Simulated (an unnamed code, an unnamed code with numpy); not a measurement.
## BAs: strain of the first free axis against imposed strain, fitted and tested on a withheld row

System: BAs, 1 B and 1 As in the cell. From the study “BAs under biaxial strain, [111] free”.

Method: DFT r2SCAN, spin-orbit coupling, plane waves, PAW; PAW set soft_1 (unnamed code). Settings shared by all rows: cutoff 500 eV, 8×8×8 k-mesh. Under compression the gap changes by -69 meV for each per cent of compression (line through 5 points, worst residual 5 meV). Under tension the gap changes by -25 meV for each per cent of tension (line through 5 points, worst residual 2 meV). Semilocal functionals usually give gaps that are too small, and light masses that are too light along with them.

In-plane strain imposed, axis [111] free.

The table, with one value held back:

```csv
imposed strain,strain of the first free axis
-0.02,0.00430
-0.015,0.00319
-0.01,0.00211
-0.005,0.00106
0,0.00000
0.005,-0.00106
0.01,?
0.015,-0.00300
0.02,-0.00396
```

Q: Fit the rows given and predict the strain of the first free axis at imposed strain = 0.01.

**Law.** Within linear elasticity a free axis answers in proportion to the imposed strain x; a constant takes up the residual stress of the start and a quadratic term the anharmonic part. In symbols, η = c0 + c1 x + c2 x².

**Fit.** Least squares on 8 rows gives c0 = -5.6103e-6, c1 = -0.206689 and c2 = 0.441423.

```csv
imposed strain,computed,fit,computed − fit
-0.02,0.00430,0.004305,-0.000005
-0.015,0.00319,0.003194,-0.000004
-0.01,0.00211,0.002105,0.000005
-0.005,0.00106,0.001039,0.000021
0,0.00000,-0.000006,0.000006
0.005,-0.00106,-0.001028,-0.000032
0.015,-0.00300,-0.003007,0.000007
0.02,-0.00396,-0.003963,0.000003
```

The ratio is c1 = -0.207.

**Prediction.** At imposed strain = 0.01 the law predicts -0.002028. The computed value is -0.00201, 0.000018 above the prediction (0.9 % of it). The row lies between fitted rows, so this is an interpolation. The miss is 1.3 times the rms residual of the fit, 0.000014.

Measured cost of this study's runs, whether or not they are used above (unnamed code, r2SCAN, spin-orbit, BAs, 2 atoms, cutoff 500 eV), all on 4 threads of Intel Xeon at 2.50GHz (Skylake/Cascade Lake), shared host:

| run | k-mesh | dense mesh | runs | wall time |
| --- | --- | --- | --- | --- |
| SCF | 6×6×6 | – | 1 | 11 s |
| cell relaxation | 8×8×8 | – | 2 | 25 to 41 s each |
| SCF | 8×8×8 | – | 1 | 13 s |
| SCF, dense-mesh levels and bands, from a saved state | 8×8×8 | 16×16×16 | 1 | 30 s |
| SCF and states at listed k-points, from a saved state | 8×8×8 | – | 22 | 14 to 32 s each |
| relaxation of atoms | 8×8×8 | – | 15 | 55 to 84 s each |
| SCF, dense-mesh levels and bands, from a saved state | 8×8×8 | 12×12×12 | 8 | 40 to 48 s each |

Each time is that of one step. Some steps read the files of earlier runs, which need not all be listed here.

[Launcher and loader lines and one remark on files are left out of these logs.]

[Logs are printed without paths, hosts, clocks, repeated set-up lines and the standing remarks that a program may print on its own settings, such as how far it seeks lower states.]

[Hosts, paths, dates, database ids (printed as entryN), source tags and the programs' standing remarks are cut or masked in the printed files.]
